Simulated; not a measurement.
# Direct or indirect: AlAs (F-43m)

Space group F-43m (No. 216). a = 5.661 Å, b = 5.661 Å, c = 5.661 Å, α = 90.00°, β = 90.00°, γ = 90.00°
```tsv
atom	site	symmetry	x	y	z
As	4c	-43m	0.2500	0.2500	0.2500
Al	4a	-43m	0.0000	0.0000	0.0000
```

Method: PBE, independent particles, without spin-orbit coupling, line width 0.1 eV (Gaussian). The band structure gives a fundamental gap of 1.44 eV. The spectrum of vertical transitions near the edge:

| E (eV) | Im ε, E ∥ xyz |
| --- | --- |
| 0.96 | 0.00 |
| 1.08 | 0.00 |
| 1.20 | 0.00 |
| 1.32 | 0.00 |
| 1.44 | 0.00 |
| 1.56 | 0.00 |
| 1.68 | 0.00 |
| 1.80 | 0.00 |
| 1.92 | 0.01 |
| 2.04 | 0.13 |
| 2.16 | 0.43 |
| 2.28 | 0.66 |
| 2.40 | 0.83 |
| 2.52 | 1.00 |
| 2.64 | 1.18 |
| 2.76 | 1.42 |
| 2.88 | 2.23 |
| 3.00 | 6.23 |
| 3.12 | 11.23 |
| 3.24 | 11.85 |
| 3.36 | 11.24 |

Task: Is the gap direct or indirect, and about where do vertical transitions set in?

Result: Indirect, by the band path, whose least direct gap is 2.05 eV. The curves fit this: they stay near zero above 1.44 eV and rise only from about 2.1 eV, though a forbidden direct transition would look alike. Lines are broadened by 0.1 eV, which spreads the edge, and phonons, which would give weak absorption from the fundamental gap up, are left out.

Wall times of the underlying runs (PBE, AlAs, 2 atoms, k-mesh 7×7×7, cutoff 420 eV), all on 4 threads of Arm Neoverse V1, shared host:

| run | dense mesh | wall time |
| --- | --- | --- |
| SCF and bands | – | 1.2 s |
| SCF and optical response | 10×10×10 | 9.1 s |

[Logs are printed without paths, hosts, clocks, repeated set-up lines and the standing remarks that a program may print on its own settings, such as how far it seeks lower states.]
